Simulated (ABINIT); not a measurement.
LiH (Fm-3m), treated twice.

The database entry behind the starting cell differs from later determinations by our own check (the deuteride, about 0.2 % short), so it need not match the best structure at ambient conditions.

Symmetry: Fm-3m, No. 225, cubic system. Conventional cell: a = 4.074 Å, b = 4.074 Å, c = 4.074 Å, α = 90.00°, β = 90.00°, γ = 90.00°. Nearest to Li lie 6 H at 2.04 Å. Nearest to H lie 6 Li at 2.04 Å. Farther neighbours are not listed.

```xyz
2
Lattice="0.0000 2.0368 2.0368 2.0368 0.0000 2.0368 2.0368 2.0368 0.0000" Properties=species:S:1:pos:R:3 pbc="T T T"
Li    0.0000    0.0000    0.0000
H     2.0368    2.0368    2.0368
```

The cell and positions come from the Crystallography Open Database and are kept as given unless a step says otherwise.

The first (ABINIT, G0W0 on PBE, norm-conserving files, 6×6×6 mesh, 79 bands, screening to 217.7 eV, Godby-Needs plasmon pole) moved the gap on the mesh from 3.02 eV to 4.93 eV.

**Question.** What gap does the second give (ABINIT, self-consistent COHSEX on PBE, norm-conserving files, 6×6×6 mesh, 79 bands, screening to 217.7 eV, static, carried to self-consistency)?

7.80 eV, that is +2.86 eV from the first. The static self-energy lacks the factor Z, and iterating it weakens the screening, so it overshoots.

In the updated screening the q = 0 part is built from Kohn-Sham bands under a rigid shift, the other q from the quasiparticle levels.

Measured cost of this study's runs, whether or not they are used above (ABINIT, PBE, LiH, 2 atoms, cutoff 33 Ha), all on 4 MPI ranks of Arm Neoverse V1, shared host:

| run | k-mesh | bands | screening cutoff | frequencies | runs | wall time |
| --- | --- | --- | --- | --- | --- | --- |
| SCF | 8×8×8 | – | – | – | 1 | 2.8 s |
| states at fixed density | 6×6×6 | 87 | – | – | 1 | 7 s |
| screening | 6×6×6 | 79 | 8 Ha | plasmon pole | 1 | 17 s |
| G0W0 self-energy | 6×6×6 | 79 | 8 Ha | plasmon pole | 1 | 7 s |
| self-consistent COHSEX self-energy, one cycle | 6×6×6 | 79 | 8 Ha | – | 10 | 3.3 to 3.4 min each |
| screening, one cycle | 6×6×6 | 79 | 8 Ha | – | 18 | 2 to 16 s each |

Each time is that of one step. Some steps read the files of earlier runs, which need not all be listed here.

[Paths, hosts, dates, memory and timing lines, banners, echoed tables and standing remarks are left out of the program output.]

[Logs are printed without paths, hosts, clocks, repeated set-up lines and the standing remarks that a program may print on its own settings, such as how far it seeks lower states.]

[Runs of the session that timed out or met a known fault of the program may be left out.]

[Hosts, paths, dates, database ids (printed as entryN), source tags and the programs' standing remarks are cut or masked in the printed files.]

[G0W0 gaps are taken among the corrected bands and points alone; a level outside them can change the order at an edge.]

[Where the unnamed code stands beside ABINIT at settings called matched, ABINIT's density can come from a denser mesh and the files from another edition; pairs whose starting gaps differed by over 0.03 eV were left out, so agreement reads better than it is.]
